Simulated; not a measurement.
# Be_Al in AlN (F-43m), charge +1

How does the lattice of AlN (F-43m) respond to Be_Al at charge +1, and which states lie at the filling edge? The model is a cell of 54 host atoms with 1 Al taken out and 1 Be put in.

Method: plane-wave PAW DFT, r2SCAN; relaxation and single points of a defect supercell at fixed charge in a uniform background.

## 1. The starting structure

The cell holds 54 atoms: 26 Al, 27 N and 1 Be. Its edges and angles: a = 9.269 Å, b = 9.269 Å, c = 9.269 Å, α = 60.0°, β = 60.0°, γ = 60.0°. It derives from AlN (space group F-43m). Nearest the centre at fractional (0.333, 0.667, 0.667): Be35 at 0.00 Å, N34 at 1.89 Å, N30 at 1.89 Å, N18 at 1.89 Å, N36 at 1.89 Å, Al23 at 3.09 Å, Al31 at 3.09 Å, Al5 at 3.09 Å. The cell carries charge +1.

As a file:

```xyz
54
Lattice="0.0000 6.5542 6.5542 6.5542 0.0000 6.5542 6.5542 6.5542 0.0000" Properties=species:S:1:pos:R:3 pbc="T T T"
Al    0.0000    0.0000    0.0000
N     1.0924    1.0924    1.0924
Al    2.1847    2.1847    0.0000
N     3.2771    3.2771    1.0924
Al    4.3695    4.3695    0.0000
N     5.4618    5.4618    1.0924
Al    2.1847    0.0000    2.1847
N     3.2771    1.0924    3.2771
Al    4.3695    2.1847    2.1847
N     5.4618    3.2771    3.2771
Al    6.5542    4.3695    2.1847
N     7.6466    5.4618    3.2771
Al    4.3695    0.0000    4.3695
N     5.4618    1.0924    5.4618
Al    6.5542    2.1847    4.3695
N     7.6466    3.2771    5.4618
Al    8.7389    4.3695    4.3695
N     9.8313    5.4618    5.4618
Al    0.0000    2.1847    2.1847
N     1.0924    3.2771    3.2771
Al    2.1847    4.3695    2.1847
N     3.2771    5.4618    3.2771
Al    4.3695    6.5542    2.1847
N     5.4618    7.6466    3.2771
Al    2.1847    2.1847    4.3695
N     3.2771    3.2771    5.4618
Al    4.3695    4.3695    4.3695
N     5.4618    5.4618    5.4618
Al    6.5542    6.5542    4.3695
N     7.6466    7.6466    5.4618
Al    4.3695    2.1847    6.5542
N     5.4618    3.2771    7.6466
Al    6.5542    4.3695    6.5542
N     7.6466    5.4618    7.6466
Be    8.7389    6.5542    6.5542
N     9.8313    7.6466    7.6466
Al    0.0000    4.3695    4.3695
N     1.0924    5.4618    5.4618
Al    2.1847    6.5542    4.3695
N     3.2771    7.6466    5.4618
Al    4.3695    8.7389    4.3695
N     5.4618    9.8313    5.4618
Al    2.1847    4.3695    6.5542
N     3.2771    5.4618    7.6466
Al    4.3695    6.5542    6.5542
N     5.4618    7.6466    7.6466
Al    6.5542    8.7389    6.5542
N     7.6466    9.8313    7.6466
Al    4.3695    4.3695    8.7389
N     5.4618    5.4618    9.8313
Al    6.5542    6.5542    8.7389
N     7.6466    7.6466    9.8313
Al    8.7389    8.7389    8.7389
N     9.8313    9.8313    9.8313
```

Screening for the image-charge correction: ε∞ = 4.64, ε0 = 8.51, computed on the host (DFPT, PBEsol, on the r2SCAN cell), and a cell off the functional's own equilibrium shifts the ionic part.

The cell's shortest repeat is 9.3 Å.

## 2. Relaxing the atoms, r2SCAN

Each atom starts 0.05 Å or so off its site in a random direction: a symmetric start keeps its symmetry, and would miss off-centre moves and Jahn–Teller distortions. Forces are taken at one point at (¼, ¼, ¼). The cell holds 1 electron fewer than the neutral one, with a uniform background that keeps it neutral on the whole.

Input file qp1.relax/input.yaml:

```yaml
crystal:
  lattice:
    - [0.0, 2.18472995, 2.18472995]
    - [2.18472995, 0.0, 2.18472995]
    - [2.18472995, 2.18472995, 0.0]
  atoms:
    - { symbol: Al, position: [0.0, 0.0, 0.0] }
    - { symbol: "N", position: [0.25, 0.25, 0.25] }
  supercell: [3, 3, 3]
  defects: [{ substitution: { at: 34, symbol: Be } }]
total_charge: 1
basis:
  ecutwfc: 500
  xc_grid: 2
hamiltonian:
  xc: r2scan
  pseudopotentials: { kind: paw, paw: { folder: soft_1 } }
kpoints:
  mp_grid: { grid: [1, 1, 1], shift: [0.25, 0.25, 0.25] }
scf:
  occupations: { method: fixed }
  max_iter: 80
output:
  forces: true
  charged_corrections: { epsilon: 4.64, static_epsilon: 8.51 }
relax:
  f_tol: 0.02
  max_steps: 80
  random_displacement: { amplitude: 0.05, seed: 4181 }
checkpoint:
  write: "../qp1.relax.run"
  compress: false
  write_wavefunctions: true
  write_every: 100000
```

Run with:

```bash
$ dft run input.yaml --threads 4 --pin off --max-ram 7536MiB --backend cpu --events-out ev --progress --plain --runs-dir out
```

Numbers of over 12 decimals in the logs are rounded to 6 here.

Output:

```text
[... repeated set-up lines and file paths are left out, and long positions are rounded to six places ...]
Engine: dft, aarch64-unknown-linux-gnu
Pseudopotentials: kind: paw
Pseudopotential: Al, paw, valence charge 3, recommended cutoff 500 eV (meta_gga), soft_1/Al.paw
Pseudopotential: N, paw, valence charge 5, recommended cutoff 500 eV (meta_gga), soft_1/N.paw
Pseudopotential: Be, paw, valence charge 2, recommended cutoff 500 eV (meta_gga), soft_1/Be.paw
Functional definition: r2SCAN
  parameter k0 = 0.174
  parameter k1 = 0.065
  parameter a1 = 4.9479
  exchange = r2scan_x(k0 = k0, k1 = k1, a1 = a1)
  correlation = r2scan_c
Crystal: 54 atoms, lattice volume = 563.102 Å³
Basis set: ecut = 500 eV, 14331 PW (Γ), exchange–correlation on 144×144×144 points (8 copies of the dense FFT grid, shifted against one another)
Bands: 161, of which v1, the nominal top of the filled ones, is band 107 counted from 1 (106 counted from 0)
Symmetry: 1 space group operations
k-points: 1
Non-local potential: Al, projectors of the file, l = 0: 2, l = 1: 2, l = 2: 1
Non-local potential: N, projectors of the file, l = 0: 2, l = 1: 2, l = 2: 1
Non-local potential: Be, projectors of the file, l = 0: 2, l = 1: 2, l = 2: 1
PAW form: soft (Blöchl's): semilocal exchange-correlation on the pseudo side does not see the compensation charge
PAW frozen core: Al, regenerated for the run's functional (the file was generated under x = pbe(κ = 0.804, μ = 0.219515), c = pbe(β = 0.066725))
PAW frozen core: N, regenerated for the run's functional (the file was generated under x = pbe(κ = 0.804, μ = 0.219515), c = pbe(β = 0.066725))
PAW frozen core: Be, regenerated for the run's functional (the file was generated under x = pbe(κ = 0.804, μ = 0.219515), c = pbe(β = 0.066725))
PAW one-centre angular grid: Al, 302 points (default); XC on 160 Gauss nodes
PAW one-centre angular grid: N, 302 points (default); XC on 160 Gauss nodes
PAW one-centre angular grid: Be, 302 points (default); XC on 224 Gauss nodes
Initial density: superposition of atomic densities (chi_scale 0.1, normalization cell, long waves kept (reshape's long-wave potential 0.04 eV rms))
Initial wavefunctions: pseudopotential atomic-orbital guess
Functional: x = r2scan, c = r2scan; τ floored in thin density (d = 2e-4 eV/Å³)
SCF iter   1: F=—  HF=-24649.505422 eV  |F-HF|=—  |Δ(HF+E_count)|=         —  Δρ=1.39e-1  dr2=1.34e2  dr2_τ=1.47e1  ethr=3.10e-3  ⟨swp⟩=5.0  Hψ=515  notcnv=0  defer=52
preconditioner: auto → Resta (q_TF=auto, 2.322 Å⁻¹)  ε∞=3.3  [insulator: Δε(μ)=0.147 eV  Ē_g=15.184 eV  n_scr=112 (ndim 8)  ℏωp=22.9 eV  f_vac=0.000  ε∞_Penn≈3.3]
SCF iter   2: F=—  HF=-24617.836490 eV  |F-HF|=—  |Δ(HF+E_count)|=    3.17e1  Δρ=5.27e-2  dr2=1.42e1  dr2_τ=3.40e0  ethr=3.10e-3  ⟨swp⟩=3.0  Hψ=286  notcnv=0  defer=49
SCF iter   3: F=—  HF=-24620.212240 eV  |F-HF|=—  |Δ(HF+E_count)|=    2.38e0  Δρ=3.77e-2  dr2=9.17e0  dr2_τ=8.48e-1  ethr=3.10e-3  ⟨swp⟩=3.0  Hψ=257  notcnv=0  defer=49
SCF iter   4: F=—  HF=-24620.088573 eV  |F-HF|=—  |Δ(HF+E_count)|=   1.24e-1  Δρ=2.70e-2  dr2=5.29e0  dr2_τ=2.85e-1  ethr=3.10e-3  ⟨swp⟩=3.0  Hψ=176  notcnv=0  defer=50
SCF iter   5: F=—  HF=-24620.788563 eV  |F-HF|=—  |Δ(HF+E_count)|=   7.00e-1  Δρ=2.86e-2  dr2=8.47e0  dr2_τ=4.59e-1  ethr=2.47e-3  ⟨swp⟩=2.0  Hψ=206  notcnv=0  defer=50
SCF iter   6: F=—  HF=-24619.994665 eV  |F-HF|=—  |Δ(HF+E_count)|=   7.94e-1  Δρ=1.25e-2  dr2=1.42e0  dr2_τ=4.81e-2  ethr=2.47e-3  ⟨swp⟩=2.0  Hψ=114  notcnv=0  defer=51
SCF iter   7: F=—  HF=-24619.876363 eV  |F-HF|=—  |Δ(HF+E_count)|=   1.18e-1  Δρ=9.15e-3  dr2=6.23e-1  dr2_τ=1.46e-2  ethr=6.66e-4  ⟨swp⟩=1.0  Hψ=112  notcnv=0  defer=52
SCF iter   8: F=—  HF=-24619.807804 eV  |F-HF|=—  |Δ(HF+E_count)|=   6.86e-2  Δρ=6.16e-3  dr2=2.56e-1  dr2_τ=7.48e-3  ethr=2.91e-4  ⟨swp⟩=2.0  Hψ=114  notcnv=0  defer=52
SCF iter   9: F=—  HF=-24619.791490 eV  |F-HF|=—  |Δ(HF+E_count)|=   1.63e-2  Δρ=7.19e-3  dr2=2.95e-1  dr2_τ=1.14e-2  ethr=1.20e-4  ⟨swp⟩=2.0  Hψ=115  notcnv=0  defer=52
SCF iter  10: F=—  HF=-24619.792556 eV  |F-HF|=—  |Δ(HF+E_count)|=   1.07e-3  Δρ=1.12e-2  dr2=7.40e-1  dr2_τ=2.09e-2  ethr=1.20e-4  ⟨swp⟩=2.0  Hψ=171  notcnv=0  defer=52  recentre
SCF iter  11: F=—  HF=-24619.782638 eV  |F-HF|=—  |Δ(HF+E_count)|=   9.92e-3  Δρ=4.42e-3  dr2=1.05e-1  dr2_τ=2.40e-3  ethr=1.20e-4  ⟨swp⟩=2.0  Hψ=113  notcnv=0  defer=50
SCF iter  12: F=—  HF=-24619.777420 eV  |F-HF|=—  |Δ(HF+E_count)|=   5.22e-3  Δρ=3.42e-3  dr2=7.13e-2  dr2_τ=1.28e-3  ethr=4.89e-5  ⟨swp⟩=2.0  Hψ=113  notcnv=0  defer=52
SCF iter  13: F=—  HF=-24619.772950 eV  |F-HF|=—  |Δ(HF+E_count)|=   4.47e-3  Δρ=1.31e-3  dr2=8.69e-3  dr2_τ=1.56e-4  ethr=3.33e-5  ⟨swp⟩=1.0  Hψ=112  notcnv=0  defer=49
SCF iter  14: F=—  HF=-24619.772358 eV  |F-HF|=—  |Δ(HF+E_count)|=   5.91e-4  Δρ=6.30e-4  dr2=1.60e-3  dr2_τ=5.95e-5  ethr=4.06e-6  ⟨swp⟩=1.0  Hψ=112  notcnv=0  defer=49
SCF iter  15: F=—  HF=-24619.772578 eV  |F-HF|=—  |Δ(HF+E_count)|=   2.20e-4  Δρ=9.45e-4  dr2=6.33e-3  dr2_τ=2.66e-4  ethr=7.47e-7  ⟨swp⟩=2.0  Hψ=194  notcnv=0  defer=49  recentre
SCF iter  16: F=—  HF=-24619.772438 eV  |F-HF|=—  |Δ(HF+E_count)|=   1.40e-4  Δρ=1.03e-3  dr2=5.87e-3  dr2_τ=1.72e-4  ethr=7.47e-7  ⟨swp⟩=2.0  Hψ=194  notcnv=0  defer=49
SCF iter  17: F=—  HF=-24619.772295 eV  |F-HF|=—  |Δ(HF+E_count)|=   1.44e-4  Δρ=4.02e-4  dr2=9.33e-4  dr2_τ=1.73e-5  ethr=7.47e-7  ⟨swp⟩=1.0  Hψ=112  notcnv=0  defer=49
SCF iter  18: F=—  HF=-24619.772278 eV  |F-HF|=—  |Δ(HF+E_count)|=   1.66e-5  Δρ=1.78e-4  dr2=1.51e-4  dr2_τ=4.33e-6  ethr=4.36e-7  ⟨swp⟩=1.0  Hψ=112  notcnv=0  defer=49
SCF iter  19: F=—  HF=-24619.772276 eV  |F-HF|=—  |Δ(HF+E_count)|=   1.92e-6  Δρ=7.86e-5  dr2=3.36e-5  dr2_τ=1.76e-6  ethr=7.07e-8  ⟨swp⟩=1.0  Hψ=112  notcnv=0  defer=49
SCF iter  20: F=—  HF=-24619.772278 eV  |F-HF|=—  |Δ(HF+E_count)|=   1.40e-6  Δρ=1.26e-4  dr2=8.81e-5  dr2_τ=3.68e-6  ethr=1.57e-8  ⟨swp⟩=1.0  Hψ=112  notcnv=0  defer=49  recentre
SCF iter  21: F=-24619.772275 eV  HF=-24619.772276 eV  |F-HF|=4.99e-7  |Δ(HF+E_count)|=   1.58e-6  Δρ=1.14e-5  dr2=7.93e-7  dr2_τ=6.68e-8  ethr=4.67e-9  ⟨swp⟩=2.0  Hψ=358  notcnv=0
SCF 1 converged in 21 iterations: F = -24619.772275 eV  dr2 = 7.93e-7
  greatest PAW one-centre occupation: 0.800 electrons in one spin orbital (limit 2), on the N atom at site 23 (counted from 0), in its partial waves of l = 0
relax step   1: F+E_penalty+E_count = -24619.77227546 eV  Δ(F+E_penalty+E_count) = +0.000e0 eV  max|allowed force component| = 1.665e0 eV/Å  Δτ_max = 0.0000 Å  (21 SCF iters, dr2 threshold 1.00e-5 eV, accepted)
[... the SCF cycles and remarks between the steps are left out from here to the last step ...]
relax step   2: F+E_penalty+E_count = -24620.83823934 eV  Δ(F+E_penalty+E_count) = -1.066e0 eV  max|allowed force component| = 9.798e-1 eV/Å  Δτ_max = 0.0527 Å  (14 SCF iters, dr2 threshold 1.00e-4 eV, accepted)
relax step   3: F+E_penalty+E_count = -24621.34243970 eV  Δ(F+E_penalty+E_count) = -5.042e-1 eV  max|allowed force component| = 4.425e-1 eV/Å  Δτ_max = 0.1047 Å  (10 SCF iters, dr2 threshold 6.00e-5 eV, accepted)
relax step   4: F+E_penalty+E_count = -24621.43700648 eV  Δ(F+E_penalty+E_count) = -9.457e-2 eV  max|allowed force component| = 1.707e-1 eV/Å  Δτ_max = 0.0673 Å  (9 SCF iters, dr2 threshold 3.99e-5 eV, accepted)
relax step   5: F+E_penalty+E_count = -24621.45359039 eV  Δ(F+E_penalty+E_count) = -1.658e-2 eV  max|allowed force component| = 1.230e-1 eV/Å  Δτ_max = 0.0379 Å  (8 SCF iters, dr2 threshold 4.33e-6 eV, accepted)
relax step   6: F+E_penalty+E_count = -24621.46309974 eV  Δ(F+E_penalty+E_count) = -9.509e-3 eV  max|allowed force component| = 1.139e-1 eV/Å  Δτ_max = 0.0878 Å  (9 SCF iters, dr2 threshold 2.25e-6 eV, accepted)
relax step   7: F+E_penalty+E_count = -24621.46715793 eV  Δ(F+E_penalty+E_count) = -4.058e-3 eV  max|allowed force component| = 7.811e-2 eV/Å  Δτ_max = 0.0237 Å  (7 SCF iters, dr2 threshold 6.73e-6 eV, accepted)
relax step   8: F+E_penalty+E_count = -24621.46993384 eV  Δ(F+E_penalty+E_count) = -2.776e-3 eV  max|allowed force component| = 2.212e-2 eV/Å  Δτ_max = 0.0189 Å  (8 SCF iters, dr2 threshold 2.87e-6 eV, accepted)
SCF iter   1: F=—  HF=-24621.470429 eV  |F-HF|=—  |Δ(HF+E_count)|=         —  Δρ=5.49e-4  dr2=2.60e-3  dr2_τ=4.77e-4  ethr=8.32e-6  ⟨swp⟩=5.0  Hψ=295  notcnv=0  defer=52
SCF iter   2: F=—  HF=-24621.471007 eV  |F-HF|=—  |Δ(HF+E_count)|=   5.77e-4  Δρ=1.09e-3  dr2=1.17e-2  dr2_τ=7.42e-4  ethr=1.21e-6  ⟨swp⟩=2.0  Hψ=212  notcnv=0  defer=49  recentre
SCF iter   3: F=—  HF=-24621.470252 eV  |F-HF|=—  |Δ(HF+E_count)|=   7.54e-4  Δρ=1.48e-4  dr2=1.29e-4  dr2_τ=5.68e-6  ethr=1.21e-6  ⟨swp⟩=2.0  Hψ=156  notcnv=0  defer=49
SCF iter   4: F=—  HF=-24621.470239 eV  |F-HF|=—  |Δ(HF+E_count)|=   1.28e-5  Δρ=7.11e-5  dr2=3.51e-5  dr2_τ=5.09e-6  ethr=6.04e-8  ⟨swp⟩=2.0  Hψ=194  notcnv=0  defer=49
SCF iter   5: F=—  HF=-24621.469995 eV  |F-HF|=—  |Δ(HF+E_count)|=   2.45e-4  Δρ=1.98e-5  dr2=1.50e-6  dr2_τ=1.82e-7  ethr=1.64e-8  ⟨swp⟩=2.0  Hψ=155  notcnv=0  defer=49
SCF iter   6: F=—  HF=-24621.469995 eV  |F-HF|=—  |Δ(HF+E_count)|=   1.12e-7  Δρ=9.47e-6  dr2=3.21e-7  dr2_τ=2.98e-8  ethr=6.99e-10  ⟨swp⟩=2.0  Hψ=217  notcnv=0  defer=49
SCF iter   7: F=-24621.469995 eV  HF=-24621.469995 eV  |F-HF|=6.60e-9  |Δ(HF+E_count)|=   5.30e-8  Δρ=2.25e-6  dr2=2.55e-8  dr2_τ=6.34e-9  ethr=4.67e-11  ⟨swp⟩=3.0  Hψ=379  notcnv=0
SCF 9 converged in 7 iterations: F = -24621.469995 eV  dr2 = 2.55e-8
relax step   9: F+E_penalty+E_count = -24621.46999491 eV  Δ(F+E_penalty+E_count) = -6.107e-5 eV  max|allowed force component| = 1.752e-2 eV/Å  Δτ_max = 0.0076 Å  (7 SCF iters, accepted)
NSCF: frozen V_eff on 1 k-points
the band table was solved once a step of the walk had ended and its energy, with any forces and stress, was formed, with the checks that follow a solve (955 applications of the Hamiltonian). They found nothing against the state; [...]
iter 1 solved again at ethr=1.22e-11 eV; its pass at ethr=3.10e-3 eV (dr2=2.61e-8 eV) is discarded
SCF iter   1: F=—  HF=-24621.469995 eV  |F-HF|=—  |Δ(HF+E_count)|=         —  Δρ=2.24e-6  dr2=2.55e-8  dr2_τ=6.33e-9  ethr=1.22e-11  ⟨swp⟩=1.0  Hψ=450  notcnv=0
SCF iter   2: F=-24621.469995 eV  HF=-24621.469995 eV  |F-HF|=1.82e-8  |Δ(HF+E_count)|=   3.08e-9  Δρ=1.79e-6  dr2=2.75e-8  dr2_τ=2.06e-9  ethr=1.19e-11  ⟨swp⟩=3.0  Hψ=377  notcnv=0
SCF 10 converged in 2 iterations: F = -24621.469995 eV  dr2 = 2.75e-8
NSCF: frozen V_eff on 1 k-points
the band table was solved once a step of the walk had ended and its energy, with any forces and stress, was formed, with the checks that follow a solve (649 applications of the Hamiltonian). They found nothing against the state; [...]
SCF converged after 2 iterations
Free energy (F): -24621.469995 eV
Harris-Foulkes:  -24621.469995 eV  (|F-HF|=1.82e-8)
Internal energy: -24621.469995 eV  (E = F + TS)
E sigma→0 (E₀):  -24621.469995 eV
Fermi energy:    6.547918 eV
--- Per-component energies (eV) ---
  E_band       = 273.507701
  E_kinetic    = 4231.294822
  E_local      = -5697.150993  (includes V_loc(G=0)·N_el)
  E_nonlocal   = 1169.573108
  E_hartree    = 2105.140759
  E_xc         = -2566.909800
  E_vxc        = -3149.499409  (∫ρ·V_xc dr)
  E_paw        = -15917.653463  (= ΣΔE_a)
  E_vpaw       = -659.626585  (= ΣTr[D̂ρ^β])
  E_aug_tail   = -0.000191  (compensation charges beyond the density's cutoff)
  E_vtau       = 168.634908  (kinetic-family band-sum trace: ∫τ·v_τ [+ j·A + Jᵃ·Aᵃ] dr)
  E_ewald      = -7943.391151
  E_core_change = -2.373087  (= ΣΔE_core)
  E_smearing   = -0.000000  (= −TS)
  E_closure    = 0.000000  (closes the sum)
  E_deformation_potential = 17.000260  (in the stress; not in F)
  Σ components = -24621.469995   (vs F -24621.469995, Δ=0.00e0)
--- Forces (eV/Å), atoms counted from 1 ---
  atom   1  Al    -0.00264869     0.00109980     0.00024867
  atom   2  N      0.00204496    -0.00119930     0.00127556
  [... 2 atoms left out ...]
  atom   5  Al    -0.00448979     0.00520930     0.00363688
  [... 7 atoms left out ...]
  atom  13  Al    -0.00413911     0.00058251     0.00267306
  [... 4 atoms left out ...]
  atom  18  N     -0.00928672     0.00759971     0.01184724
  [... 4 atoms left out ...]
  atom  23  Al    -0.00322624    -0.00142764    -0.00250355
  [... 6 atoms left out ...]
  atom  30  N      0.00388044    -0.00532802     0.00435704
  atom  31  Al    -0.00208708    -0.00126407     0.00243720
  [... 2 atoms left out ...]
  atom  34  N      0.00574568     0.00301814    -0.00987641
  atom  35  Be     0.01552821    -0.01754512     0.00573053
  atom  36  N     -0.00204940    -0.00328748    -0.00759015
  [... 16 atoms left out ...]
  atom  53  Al    -0.00061972    -0.00127313    -0.00143558
  [... 1 atom left out ...]
  max |Σ_I F_I| component: 3.27e-3 eV/Å
--- Charged-cell corrections in eV (Makov–Payne, q = +1.000 e, ε = 8.510) ---
  F (periodic)     = -24621.469995  (uncorrected; the corrections below are reported, never added to it)
  E_corr1          = +0.295917  (monopole, q²α_M/2εL)
  F Makov-Payne    = -24621.174078  (F + E_corr1; no measured alignment; for a localised charge, not one spread in a band: unchecked)
  no potential alignment in this run, which stands beside a crystal: run the host's input off dft write-host-input, and read the two finished runs by dft place-levels (neither reads a slab, a wire or a sheet, whose cell leaves a vacuum)
--- Band table (eV) ---
  k-point 0: bands = ["-9.0587", "-8.3337", "-7.9680", "-7.9298", [... 153 left out ...] "17.7832", "17.7977", "17.9376", "18.4188"]
--- Relaxed structure (9 steps of the walk, 9 accepted, 0 SCFs on fresh bases) ---
  F+E_penalty+E_count = -24621.46999491 eV   max|allowed force component| = 1.752e-2 eV/Å
  atoms:
    - { symbol: Al, position: [-0.000418, -0.000178, 0.000502] }
    - { symbol: N, position: [0.083364, 0.083514, 0.083417] }
    [... 2 atoms left out ...]
    - { symbol: Al, position: [0.003705, -0.000639, 0.665249] }
    [... 7 atoms left out ...]
    - { symbol: Al, position: [0.002299, 0.667411, -0.002112] }
    [... 4 atoms left out ...]
    - { symbol: N, position: [0.092553, 0.746174, 0.747220] }
    [... 4 atoms left out ...]
    - { symbol: Al, position: [0.332533, -0.002381, 0.665898] }
    [... 6 atoms left out ...]
    - { symbol: N, position: [0.426549, 0.385283, 0.759948] }
    - { symbol: Al, position: [0.331791, 0.667002, -0.003111] }
    [... 2 atoms left out ...]
    - { symbol: N, position: [0.413852, 0.746210, 0.425951] }
    - { symbol: Be, position: [0.319572, 0.707625, 0.652799] }
    - { symbol: N, position: [0.412812, 0.745945, 0.746118] }
    [... 16 atoms left out ...]
    - { symbol: Al, position: [0.663535, 0.667005, 0.665160] }
    [... 1 atom left out ...]
```

Elapsed: 93 s, on 4 threads of Arm Neoverse V1, shared host; peak memory 1.2 GiB.

Relaxation path:

| step | energy less that of the first step (eV) | largest force component (eV/Å) |
| --- | --- | --- |
| 1 | 0.0000 | 1.6649 |
| 2 | -1.0660 | 0.9798 |
| 3 | -1.5702 | 0.4425 |
| 4 | -1.6647 | 0.1707 |
| 5 | -1.6813 | 0.1230 |
| 6 | -1.6908 | 0.1139 |
| 7 | -1.6949 | 0.0781 |
| 8 | -1.6977 | 0.0221 |
| 9 | -1.6977 | 0.0175 |

The atoms that moved most (Å, from the sites as typed, ahead of the random displacement, the mean shift of all atoms taken out):

| atom | dx | dy | dz | length |
| --- | --- | --- | --- | --- |
| Be35 | 0.181 | -0.181 | 0.182 | 0.314 |
| N30 | -0.137 | 0.130 | -0.137 | 0.233 |
| N36 | -0.048 | -0.051 | -0.048 | 0.085 |
| N34 | 0.040 | 0.042 | -0.039 | 0.070 |
| N18 | -0.040 | 0.042 | 0.039 | 0.070 |
| Al29 | -0.028 | -0.035 | -0.029 | 0.053 |
| Al25 | 0.044 | 0.015 | -0.016 | 0.049 |
| Al47 | -0.016 | 0.015 | 0.044 | 0.049 |

The largest force component ends at 0.0175 eV/Å, within the tolerance of 0.02 eV/Å. The energy fell by 1.70 eV, counted from the randomly displaced start.

Neighbours of Be35 at the end:

| atom | distance (Å) |
| --- | --- |
| N36 | 1.727 |
| N34 | 1.742 |
| N18 | 1.744 |
| N30 | 2.440 |
| Al23 | 2.814 |
| Al21 | 2.820 |
| Al5 | 2.820 |
| Al53 | 3.073 |
| Al31 | 3.073 |
| Al51 | 3.083 |
| Al33 | 3.085 |
| Al13 | 3.085 |
| Al17 | 3.086 |

(Part 1 of 2 ends here.)

[Logs are printed without paths, hosts, clocks, repeated set-up lines and the standing remarks that a program may print on its own settings, such as how far it seeks lower states.]

[Hosts, paths, dates, database ids (printed as entryN), source tags and the programs' standing remarks are cut or masked in the printed files.]

[A defect's name tells the site on which it was built; relaxed atoms can leave that site.]

[For some hosts the program warned that the k-mesh of the response run may be too coarse for force constants and the static dielectric constant; such warnings are not shown here.]
